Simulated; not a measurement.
# F_i (6-fold void) in LiTaF6 (R-3), charge +1

Wanted: the geometry of F_i (6-fold void) at charge +1 in LiTaF6 (R-3), and the states that it brings. We take a cell of 64 host atoms with 1 F put in.

Program: an electronic-structure code. Level of theory: plane-wave PAW DFT, LDA; relaxation and single points of a defect supercell at fixed charge in a uniform background. Results are calculated unless marked as measured.

### Step 1. The structure

The cell holds 65 atoms: 8 Li, 8 Ta and 49 F. Cell: a = 10.633 Å, b = 10.633 Å, c = 10.633 Å, α = 56.4°, β = 56.4°, γ = 56.4°. It derives from LiTaF6 (space group R-3). Nearest the centre at fractional (0.403, 0.403, 0.403): F65 at 0.00 Å, F14 at 2.08 Å, F40 at 2.08 Å, F23 at 2.08 Å, F36 at 2.15 Å, F13 at 2.15 Å, F19 at 2.15 Å, Ta58 at 2.59 Å. The cell carries charge +1.

As a file:

```xyz
65
Lattice="5.0267 2.9022 8.9092 -5.0267 2.9022 8.9092 0.0000 -5.8043 8.9092" Properties=species:S:1:pos:R:3 pbc="T T T"
Li    0.0000    0.0000    6.6819
Ta    0.0000    0.0000    0.0000
F     0.9809   -1.2412    7.8146
F    -1.5653   -0.2289    7.8146
F     0.5844    1.4701    7.8146
F    -0.9809    1.2412    5.5492
F     1.5653    0.2289    5.5492
F    -0.5844   -1.4701    5.5492
Li    0.0000   -2.9022   11.1365
Ta    0.0000   -2.9022    4.4546
F     0.9809   -4.1433   12.2692
F    -1.5653   -3.1311   12.2692
F     0.5844   -1.4321   12.2692
F    -0.9809   -1.6610   10.0038
F     1.5653   -2.6733   10.0038
F    -0.5844   -4.3722   10.0038
Li   -2.5134    1.4511   11.1365
Ta   -2.5134    1.4511    4.4546
F    -1.5325    0.2099   12.2692
F    -4.0787    1.2222   12.2692
F    -1.9289    2.9211   12.2692
F    -3.4942    2.6923   10.0038
F    -0.9480    1.6800   10.0038
F    -3.0978   -0.0190   10.0038
Li   -2.5134   -1.4511   15.5911
Ta   -2.5134   -1.4511    8.9092
F    -1.5325   -2.6923   16.7239
F    -4.0787   -1.6800   16.7239
F    -1.9289    0.0190   16.7239
F    -3.4942   -0.2099   14.4584
F    -0.9480   -1.2222   14.4584
F    -3.0978   -2.9211   14.4584
Li    2.5134    1.4511   11.1365
Ta    2.5134    1.4511    4.4546
F     3.4942    0.2099   12.2692
F     0.9480    1.2222   12.2692
F     3.0978    2.9211   12.2692
F     1.5325    2.6923   10.0038
F     4.0787    1.6800   10.0038
F     1.9289   -0.0190   10.0038
Li    2.5134   -1.4511   15.5911
Ta    2.5134   -1.4511    8.9092
F     3.4942   -2.6923   16.7239
F     0.9480   -1.6800   16.7239
F     3.0978    0.0190   16.7239
F     1.5325   -0.2099   14.4584
F     4.0787   -1.2222   14.4584
F     1.9289   -2.9211   14.4584
Li    0.0000    2.9022   15.5911
Ta    0.0000    2.9022    8.9092
F     0.9809    1.6610   16.7239
F    -1.5653    2.6733   16.7239
F     0.5844    4.3722   16.7239
F    -0.9809    4.1433   14.4584
F     1.5653    3.1311   14.4584
F    -0.5844    1.4321   14.4584
Li    0.0000    0.0000   20.0457
Ta    0.0000    0.0000   13.3638
F     0.9809   -1.2412   21.1785
F    -1.5653   -0.2289   21.1785
F     0.5844    1.4701   21.1785
F    -0.9809    1.2412   18.9130
F     1.5653    0.2289   18.9130
F    -0.5844   -1.4701   18.9130
F     0.0000    0.0000   10.7715
```

The host's dielectric constants go in as inputs: 2.33 for the electrons alone, (6.24, 6.24, 6.42) with the ions, computed on the host (DFPT, LDA).

The cell's shortest repeat is 10.1 Å.

### Step 2. Relaxation, LDA

Each atom starts 0.05 Å or so off its site in a random direction: a symmetric start keeps its symmetry, and would miss off-centre moves and Jahn–Teller distortions. Forces are taken at one point at (¼, ¼, ¼). The cell holds 1 electron fewer than the neutral one, with a uniform background that keeps it neutral on the whole.

A first try with fixed occupations did not converge (60 cycles in all, 35 s). This run has a Fermi–Dirac width of 0.01 eV.

The input, qp1.relax_smeared/input.yaml:

```yaml
crystal:
  lattice:
    - [2.5133515, 1.45108418, 4.45460925]
    - [-2.5133515, 1.45108418, 4.45460925]
    - [0.0, -2.90216831, 4.45460926]
  atoms:
    - { symbol: Li, position: [0.5, 0.5, 0.5] }
    - { symbol: Ta, position: [0.0, 0.0, 0.0] }
    - { symbol: F, position: [0.63733918, 0.24706807, 0.86987392] }
    - { symbol: F, position: [0.24706807, 0.86987392, 0.63733918] }
    - { symbol: F, position: [0.86987392, 0.63733918, 0.24706807] }
    - { symbol: F, position: [0.36266082, 0.75293193, 0.13012608] }
    - { symbol: F, position: [0.75293193, 0.13012608, 0.36266082] }
    - { symbol: F, position: [0.13012608, 0.36266082, 0.75293193] }
  supercell: [2, 2, 2]
  defects:
    - { interstitial: { symbol: F, position: [0.403011, 0.403011, 0.403011] } }
total_charge: 1
basis:
  ecutwfc: 420
  xc_grid: 2
hamiltonian:
  xc: lda
kpoints:
  mp_grid: { grid: [1, 1, 1], shift: [0.25, 0.25, 0.25] }
scf:
  occupations: { method: fermi_dirac, width: 0.01 }
  max_iter: 60
output:
  forces: true
  charged_corrections: { epsilon: 2.33, static_epsilon: [6.24, 6.24, 6.42] }
relax:
  f_tol: 0.02
  max_steps: 80
  random_displacement: { amplitude: 0.05, seed: 3725 }
checkpoint:
  write: "../qp1.relax_smeared.run"
  compress: false
  write_wavefunctions: true
  write_every: 100000
```

The run is started by

```bash
> dft run input.yaml --threads 4 --pin off --max-ram 6594MiB --backend cpu --events-out ev --progress --plain --runs-dir out
```

Numbers of over 12 decimals in the logs are rounded to 6 here.

Output:

```text
[... repeated set-up lines and file paths are left out, and long positions are rounded to six places ...]
Engine: dft, aarch64-unknown-linux-gnu
Pseudopotentials: kind: paw
Pseudopotential: Li, paw, valence charge 3, recommended cutoff 420 eV (normal), Li.paw
Pseudopotential: Ta, paw, valence charge 13, recommended cutoff 420 eV (normal), Ta.paw
Pseudopotential: F, paw, valence charge 7, recommended cutoff 420 eV (normal), F.paw
Functional definition: SPW92
  exchange = slater_x
  correlation = pw_c
Crystal: 65 atoms, lattice volume = 779.824 Å³
Basis set: ecut = 420 eV, 15251 PW (Γ), exchange–correlation on 144×144×144 points (8 copies of the dense FFT grid, shifted against one another)
Bands: 300, of which v1, the nominal top of the filled ones, is band 235 counted from 1 (234 counted from 0)
Symmetry: 1 space group operations
k-points: 1
Non-local potential: Li, projectors of the file, l = 0: 3, l = 1: 2, l = 2: 1
Non-local potential: Ta, projectors of the file, l = 0: 3, l = 1: 2, l = 2: 2, l = 3: 1
Non-local potential: F, projectors of the file, l = 0: 2, l = 1: 2, l = 2: 1
PAW form: soft (Blöchl's): semilocal exchange-correlation on the pseudo side does not see the compensation charge
PAW frozen core: Ta, regenerated for the run's functional, and the local potential with it (the file was generated under x = pbe(κ = 0.804, μ = 0.219515), c = pbe(β = 0.066725))
PAW frozen core: F, regenerated for the run's functional, and the local potential with it (the file was generated under x = pbe(κ = 0.804, μ = 0.219515), c = pbe(β = 0.066725))
PAW one-centre angular grid: Li, 110 points (default); XC on 64 Gauss nodes
PAW one-centre angular grid: Ta, 590 points (default); XC on 64 Gauss nodes
PAW one-centre angular grid: F, 110 points (default); XC on 64 Gauss nodes
Initial density: superposition of atomic densities (neutral atoms scaled as one to the charged cell's electrons: chi_scale 0, normalization atom), corrected by the library's trained network
Initial wavefunctions: pseudopotential atomic-orbital guess
Functional: x = slater, c = lda
SCF iter   1: F=—  HF=-118038.716765 eV  |F-HF|=—  |Δ(HF+E_count)|=         —  Δρ=4.47e-2  dr2=1.28e1  ethr=1.77e-3  ⟨swp⟩=6.0  Hψ=1088  notcnv=0  defer=17
preconditioner: auto → LDOS  [insulator: Δε(μ)=0.066 eV  Ē_g=15.758 eV  σ=0.010 eV  W_gap=0.93  n_scr=198 (ndim 8)  ℏωp=26.3 eV  f_vac=0.144  D(μ)=13.90/eV (n_scr^D=64)  ε∞_Penn≈3.8  β→1.0]
SCF iter   2: F=—  HF=-118041.305157 eV  |F-HF|=—  |Δ(HF+E_count)|=    2.59e0  Δρ=7.76e-2  dr2=2.25e1  ethr=1.77e-3  ⟨swp⟩=2.0  Hψ=548  notcnv=0  defer=57
SCF iter   3: F=—  HF=-118037.588850 eV  |F-HF|=—  |Δ(HF+E_count)|=    3.72e0  Δρ=4.75e-2  dr2=5.90e0  ethr=1.77e-3  ⟨swp⟩=3.0  Hψ=546  notcnv=0  defer=60
SCF iter   4: F=—  HF=-118036.516688 eV  |F-HF|=—  |Δ(HF+E_count)|=    1.07e0  Δρ=3.01e-2  dr2=4.29e0  ethr=1.25e-3  ⟨swp⟩=2.0  Hψ=553  notcnv=0  defer=52
SCF iter   5: F=—  HF=-118036.440076 eV  |F-HF|=—  |Δ(HF+E_count)|=   7.66e-2  Δρ=3.30e-2  dr2=3.52e0  ethr=9.13e-4  ⟨swp⟩=2.0  Hψ=254  notcnv=0  defer=52
SCF iter   6: F=—  HF=-118036.357611 eV  |F-HF|=—  |Δ(HF+E_count)|=   8.25e-2  Δρ=3.13e-2  dr2=3.36e0  ethr=7.50e-4  ⟨swp⟩=1.0  Hψ=248  notcnv=0  defer=52
SCF iter   7: F=—  HF=-118036.253894 eV  |F-HF|=—  |Δ(HF+E_count)|=   1.04e-1  Δρ=2.23e-2  dr2=1.18e0  ethr=7.14e-4  ⟨swp⟩=1.0  Hψ=248  notcnv=0  defer=52
SCF iter   8: F=—  HF=-118036.210110 eV  |F-HF|=—  |Δ(HF+E_count)|=   4.38e-2  Δρ=1.40e-2  dr2=5.08e-1  ethr=2.50e-4  ⟨swp⟩=1.0  Hψ=345  notcnv=0  defer=52
SCF iter   9: F=—  HF=-118036.195607 eV  |F-HF|=—  |Δ(HF+E_count)|=   1.45e-2  Δρ=1.23e-2  dr2=3.46e-1  ethr=1.08e-4  ⟨swp⟩=2.0  Hψ=245  notcnv=0  defer=52
SCF iter  10: F=—  HF=-118036.204104 eV  |F-HF|=—  |Δ(HF+E_count)|=   8.50e-3  Δρ=1.85e-2  dr2=2.79e0  ethr=7.36e-5  ⟨swp⟩=1.0  Hψ=242  notcnv=0  defer=54  recentre
SCF iter  11: F=—  HF=-118036.194197 eV  |F-HF|=—  |Δ(HF+E_count)|=   9.91e-3  Δρ=1.26e-2  dr2=4.20e-1  ethr=7.36e-5  ⟨swp⟩=1.0  Hψ=242  notcnv=0  defer=54
SCF iter  12: F=—  HF=-118036.188629 eV  |F-HF|=—  |Δ(HF+E_count)|=   5.57e-3  Δρ=7.59e-3  dr2=1.96e-1  ethr=7.36e-5  ⟨swp⟩=1.0  Hψ=242  notcnv=0  defer=54
SCF iter  13: F=—  HF=-118036.186639 eV  |F-HF|=—  |Δ(HF+E_count)|=   1.99e-3  Δρ=5.08e-3  dr2=1.03e-1  ethr=4.16e-5  ⟨swp⟩=1.0  Hψ=242  notcnv=0  defer=54
SCF iter  14: F=—  HF=-118036.184437 eV  |F-HF|=—  |Δ(HF+E_count)|=   2.20e-3  Δρ=2.90e-3  dr2=4.71e-2  ethr=2.19e-5  ⟨swp⟩=1.0  Hψ=345  notcnv=0  defer=58
SCF iter  15: F=—  HF=-118036.183466 eV  |F-HF|=—  |Δ(HF+E_count)|=   9.71e-4  Δρ=3.68e-3  dr2=5.24e-2  ethr=1.00e-5  ⟨swp⟩=1.0  Hψ=241  notcnv=0  defer=58
SCF iter  16: F=—  HF=-118036.182528 eV  |F-HF|=—  |Δ(HF+E_count)|=   9.38e-4  Δρ=1.37e-3  dr2=1.12e-2  ethr=1.00e-5  ⟨swp⟩=1.0  Hψ=241  notcnv=0  defer=58
SCF iter  17: F=—  HF=-118036.182294 eV  |F-HF|=—  |Δ(HF+E_count)|=   2.34e-4  Δρ=6.42e-4  dr2=3.53e-3  ethr=2.38e-6  ⟨swp⟩=1.0  Hψ=241  notcnv=0  defer=58
SCF iter  18: F=—  HF=-118036.181028 eV  |F-HF|=—  |Δ(HF+E_count)|=   1.27e-3  Δρ=5.37e-4  dr2=1.93e-3  ethr=7.52e-7  ⟨swp⟩=2.0  Hψ=244  notcnv=0  defer=58
SCF iter  19: F=—  HF=-118036.180999 eV  |F-HF|=—  |Δ(HF+E_count)|=   2.84e-5  Δρ=5.45e-4  dr2=1.65e-3  ethr=4.11e-7  ⟨swp⟩=2.0  Hψ=385  notcnv=0  defer=58
SCF iter  20: F=—  HF=-118036.180964 eV  |F-HF|=—  |Δ(HF+E_count)|=   3.53e-5  Δρ=4.69e-4  dr2=6.61e-4  ethr=3.52e-7  ⟨swp⟩=1.0  Hψ=241  notcnv=0  defer=58
SCF iter  21: F=—  HF=-118036.180957 eV  |F-HF|=—  |Δ(HF+E_count)|=   6.53e-6  Δρ=5.76e-4  dr2=1.07e-3  ethr=1.41e-7  ⟨swp⟩=1.0  Hψ=241  notcnv=0  defer=58
SCF iter  22: F=—  HF=-118036.180944 eV  |F-HF|=—  |Δ(HF+E_count)|=   1.37e-5  Δρ=2.51e-4  dr2=2.08e-4  ethr=1.41e-7  ⟨swp⟩=1.0  Hψ=241  notcnv=0  defer=58
SCF iter  23: F=—  HF=-118036.180942 eV  |F-HF|=—  |Δ(HF+E_count)|=   1.50e-6  Δρ=2.40e-4  dr2=1.90e-4  ethr=4.42e-8  ⟨swp⟩=1.0  Hψ=241  notcnv=0  defer=58
SCF iter  24: F=-118036.180937 eV  HF=-118036.180939 eV  |F-HF|=1.94e-6  |Δ(HF+E_count)|=   2.85e-6  Δρ=3.20e-5  dr2=4.68e-6  ethr=2.13e-9  ⟨swp⟩=2.0  Hψ=738  notcnv=0
SCF 1 converged in 24 iterations: F = -118036.180937 eV  dr2 = 4.68e-6
  greatest PAW one-centre occupation: 1.000 electrons in one spin orbital (limit 2), on the Li atom at site 32 (counted from 0), in its partial waves of l = 0
relax step   1: F+E_penalty+E_count = -118036.18093746 eV  Δ(F+E_penalty+E_count) = +0.000e0 eV  max|allowed force component| = 3.219e0 eV/Å  Δτ_max = 0.0000 Å  (24 SCF iters, dr2 threshold 1.00e-5 eV, accepted)
[... the SCF cycles and remarks between the steps are left out from here to the last step ...]
relax step   2: F+E_penalty+E_count = -118037.37271103 eV  Δ(F+E_penalty+E_count) = -1.192e0 eV  max|allowed force component| = 1.335e0 eV/Å  Δτ_max = 0.0977 Å  (16 SCF iters, dr2 threshold 1.00e-4 eV, accepted)
relax step   3: F+E_penalty+E_count = -118037.68272611 eV  Δ(F+E_penalty+E_count) = -3.100e-1 eV  max|allowed force component| = 4.623e-1 eV/Å  Δτ_max = 0.2000 Å  (14 SCF iters, dr2 threshold 1.00e-4 eV, accepted)
relax step   4: F+E_penalty+E_count = -118037.82447926 eV  Δ(F+E_penalty+E_count) = -1.418e-1 eV  max|allowed force component| = 4.418e-1 eV/Å  Δτ_max = 0.1963 Å  (15 SCF iters, dr2 threshold 2.56e-5 eV, accepted)
relax step   5: F+E_penalty+E_count = -118038.00479107 eV  Δ(F+E_penalty+E_count) = -1.803e-1 eV  max|allowed force component| = 9.593e-1 eV/Å  Δτ_max = 0.1953 Å  (16 SCF iters, dr2 threshold 2.34e-5 eV, accepted)
relax step   6: F+E_penalty+E_count = -118038.29251329 eV  Δ(F+E_penalty+E_count) = -2.877e-1 eV  max|allowed force component| = 1.252e0 eV/Å  Δτ_max = 0.1971 Å  (11 SCF iters, dr2 threshold 1.00e-4 eV, accepted)
relax step   7: F+E_penalty+E_count = -118038.61106074 eV  Δ(F+E_penalty+E_count) = -3.185e-1 eV  max|allowed force component| = 1.074e0 eV/Å  Δτ_max = 0.2000 Å  (8 SCF iters, dr2 threshold 1.00e-4 eV, accepted)
relax step   8: F+E_penalty+E_count = -118038.88184765 eV  Δ(F+E_penalty+E_count) = -2.708e-1 eV  max|allowed force component| = 6.896e-1 eV/Å  Δτ_max = 0.1950 Å  (7 SCF iters, dr2 threshold 1.00e-4 eV, accepted)
relax step   9: F+E_penalty+E_count = -118038.96302913 eV  Δ(F+E_penalty+E_count) = -8.118e-2 eV  max|allowed force component| = 3.220e-1 eV/Å  Δτ_max = 0.0797 Å  (6 SCF iters, dr2 threshold 1.00e-4 eV, accepted)
relax step  10: F+E_penalty+E_count = -118038.89147796 eV  Δ(F+E_penalty+E_count) = +7.155e-2 eV  max|allowed force component| = 7.834e-1 eV/Å  Δτ_max = 0.2000 Å  (8 SCF iters, dr2 threshold 2.26e-5 eV, rejected (line search))
relax step  11: F+E_penalty+E_count = -118038.99245036 eV  Δ(F+E_penalty+E_count) = -2.942e-2 eV  max|allowed force component| = 7.024e-2 eV/Å  Δτ_max = 0.0732 Å  (10 SCF iters, accepted)
relax step  12: F+E_penalty+E_count = -118038.99533947 eV  Δ(F+E_penalty+E_count) = -2.889e-3 eV  max|allowed force component| = 6.559e-2 eV/Å  Δτ_max = 0.0176 Å  (8 SCF iters, accepted)
relax step  13: F+E_penalty+E_count = -118038.99706761 eV  Δ(F+E_penalty+E_count) = -1.728e-3 eV  max|allowed force component| = 5.406e-2 eV/Å  Δτ_max = 0.0133 Å  (8 SCF iters, accepted)
relax step  14: F+E_penalty+E_count = -118038.99771446 eV  Δ(F+E_penalty+E_count) = -6.469e-4 eV  max|allowed force component| = 4.712e-2 eV/Å  Δτ_max = 0.0062 Å  (6 SCF iters, dr2 threshold 1.99e-6 eV, accepted)
relax step  15: F+E_penalty+E_count = -118038.99843658 eV  Δ(F+E_penalty+E_count) = -7.221e-4 eV  max|allowed force component| = 3.336e-2 eV/Å  Δτ_max = 0.0126 Å  (7 SCF iters, dr2 threshold 1.51e-6 eV, accepted)
relax step  16: F+E_penalty+E_count = -118038.99889503 eV  Δ(F+E_penalty+E_count) = -4.584e-4 eV  max|allowed force component| = 1.915e-2 eV/Å  Δτ_max = 0.0116 Å  (8 SCF iters, dr2 threshold 5.58e-7 eV, accepted)
iter 1 solved again at ethr=3.53e-11 eV; its pass at ethr=3.10e-3 eV (dr2=1.66e-7 eV) is discarded
SCF iter   1: F=—  HF=-118038.998895 eV  |F-HF|=—  |Δ(HF+E_count)|=         —  Δρ=4.41e-6  dr2=1.66e-7  ethr=3.53e-11  ⟨swp⟩=1.0  Hψ=831  notcnv=0  defer=57
SCF iter   2: F=-118038.998895 eV  HF=-118038.998895 eV  |F-HF|=4.66e-8  |Δ(HF+E_count)|=   2.33e-8  Δρ=2.59e-6  dr2=7.84e-8  ethr=2.13e-11  ⟨swp⟩=2.0  Hψ=918  notcnv=0
SCF 17 converged in 2 iterations: F = -118038.998895 eV  dr2 = 7.84e-8
relax step  17: F+E_penalty+E_count = -118038.99889506 eV  Δ(F+E_penalty+E_count) = -2.918e-8 eV  max|allowed force component| = 1.905e-2 eV/Å  Δτ_max = 0.0000 Å  (2 SCF iters, accepted)
NSCF: frozen V_eff on 1 k-points
the band table was solved once a step of the walk had ended and its energy, with any forces and stress, was formed, with the checks that follow a solve (1108 applications of the Hamiltonian). They found nothing against the state; [...]
SCF converged after 2 iterations
Free energy (F): -118038.998895 eV
Harris-Foulkes:  -118038.998895 eV  (|F-HF|=4.66e-8)
Internal energy: -118038.998895 eV  (E = F + TS)
E sigma→0 (E₀):  -118038.998895 eV
Fermi energy:    1.852120 eV
--- Per-component energies (eV) ---
  E_band       = -5239.585522
  E_kinetic    = 13089.745894
  E_local      = -40337.632400  (includes V_loc(G=0)·N_el)
  E_nonlocal   = 3606.181538
  E_hartree    = 14679.461849
  E_xc         = -5602.408773
  E_vxc        = -6639.500848  (∫ρ·V_xc dr)
  E_paw        = -74525.649966  (= ΣΔE_a)
  E_vpaw       = -4317.403773  (= ΣTr[D̂ρ^β])
  E_aug_tail   = 0.100232  (compensation charges beyond the density's cutoff)
  E_ewald      = -28956.417826
  E_core_change = 7.620556  (= ΣΔE_core)
  E_smearing   = -0.000000  (= −TS)
  E_closure    = 0.000000  (closes the sum)
  E_deformation_potential = 12.411148  (in the stress; not in F)
  Σ components = -118038.998895   (vs F -118038.998895, Δ=0.00e0)
--- Forces (eV/Å), atoms counted from 1 ---
  atom   1  Li    -0.00012090    -0.00663479     0.00205794
  atom   2  Ta     0.00409919    -0.00142904    -0.00288771
  [... 10 atoms left out ...]
  atom  13  F      0.00581157    -0.00648811    -0.00682446
  atom  14  F      0.00054335     0.00194858     0.00293364
  [... 2 atoms left out ...]
  atom  17  Li    -0.00368087    -0.00067208     0.00467124
  [... 1 atom left out ...]
  atom  19  F     -0.00710618    -0.00338736    -0.00306280
  [... 3 atoms left out ...]
  atom  23  F      0.00513401    -0.01904567     0.00038708
  [... 9 atoms left out ...]
  atom  33  Li     0.00415146     0.00018043    -0.00265894
  [... 2 atoms left out ...]
  atom  36  F      0.00219701     0.00672653     0.00197991
  [... 3 atoms left out ...]
  atom  40  F      0.00036499     0.00313461     0.00081399
  [... 17 atoms left out ...]
  atom  58  Ta     0.00118414     0.00804598     0.01124910
  [... 6 atoms left out ...]
  atom  65  F     -0.01326324     0.01060697    -0.00105407
  max |Σ_I F_I| component: 4.65e-5 eV/Å
--- Charged-cell corrections in eV (Makov–Payne, q = +1.000 e, ε = [6.240, 6.240, 6.420]) ---
  F (periodic)     = -118038.998895  (uncorrected; the corrections below are reported, never added to it)
  E_corr1          = +0.358396  (monopole, q²α_M/2ε̄L, of the cell on which ε is isotropic)
  F Makov-Payne    = -118038.640499  (F + E_corr1; no measured alignment; for a localised charge, not one spread in a band: unchecked)
  no potential alignment in this run, which stands beside a crystal: run the host's input off dft write-host-input, and read the two finished runs by dft place-levels (neither reads a slab, a wire or a sheet, whose cell leaves a vacuum)
--- Band table (eV) ---
  k-point 0: bands = ["-65.5887", "-65.5405", "-64.9677", "-64.9598", [... 292 left out ...] "15.0968", "15.1795", "15.3851", "15.4985"]
--- Relaxed structure (17 steps of the walk, 16 accepted, 0 SCFs on fresh bases) ---
  F+E_penalty+E_count = -118038.99889506 eV   max|allowed force component| = 1.905e-2 eV/Å
  atoms:
    - { symbol: Li, position: [0.246831, 0.255531, 0.245337] }
    - { symbol: Ta, position: [-0.003066, 0.001811, 0.002751] }
    [... 10 atoms left out ...]
    - { symbol: F, position: [0.434413, 0.320449, 0.620647] }
    - { symbol: F, position: [0.172454, 0.377373, 0.575461] }
    [... 2 atoms left out ...]
    - { symbol: Li, position: [0.243229, 0.759466, 0.254850] }
    [... 1 atom left out ...]
    - { symbol: F, position: [0.325847, 0.621676, 0.427976] }
    [... 3 atoms left out ...]
    - { symbol: F, position: [0.371018, 0.550872, 0.186275] }
    [... 9 atoms left out ...]
    - { symbol: Li, position: [0.764251, 0.253723, 0.245557] }
    [... 2 atoms left out ...]
    - { symbol: F, position: [0.634818, 0.437688, 0.316766] }
    [... 3 atoms left out ...]
    - { symbol: F, position: [0.559137, 0.181169, 0.404400] }
    [... 17 atoms left out ...]
    - { symbol: Ta, position: [0.501855, 0.499793, 0.501040] }
    [... 6 atoms left out ...]
    - { symbol: F, position: [0.448891, 0.363789, 0.311930] }
```

Run time: 3.3 min. Hardware: 4 threads of Arm Neoverse V2, shared host; peak memory 1.6 GiB.

(Part 1 of 2 ends here.)

[Logs are printed without paths, hosts, clocks, repeated set-up lines and the standing remarks that a program may print on its own settings, such as how far it seeks lower states.]

[Hosts, paths, dates, database ids (printed as entryN), source tags and the programs' standing remarks are cut or masked in the printed files.]

[A defect's name tells the site on which it was built; relaxed atoms can leave that site.]

[For some hosts the program warned that the k-mesh of the response run may be too coarse for force constants and the static dielectric constant; such warnings are not shown here.]
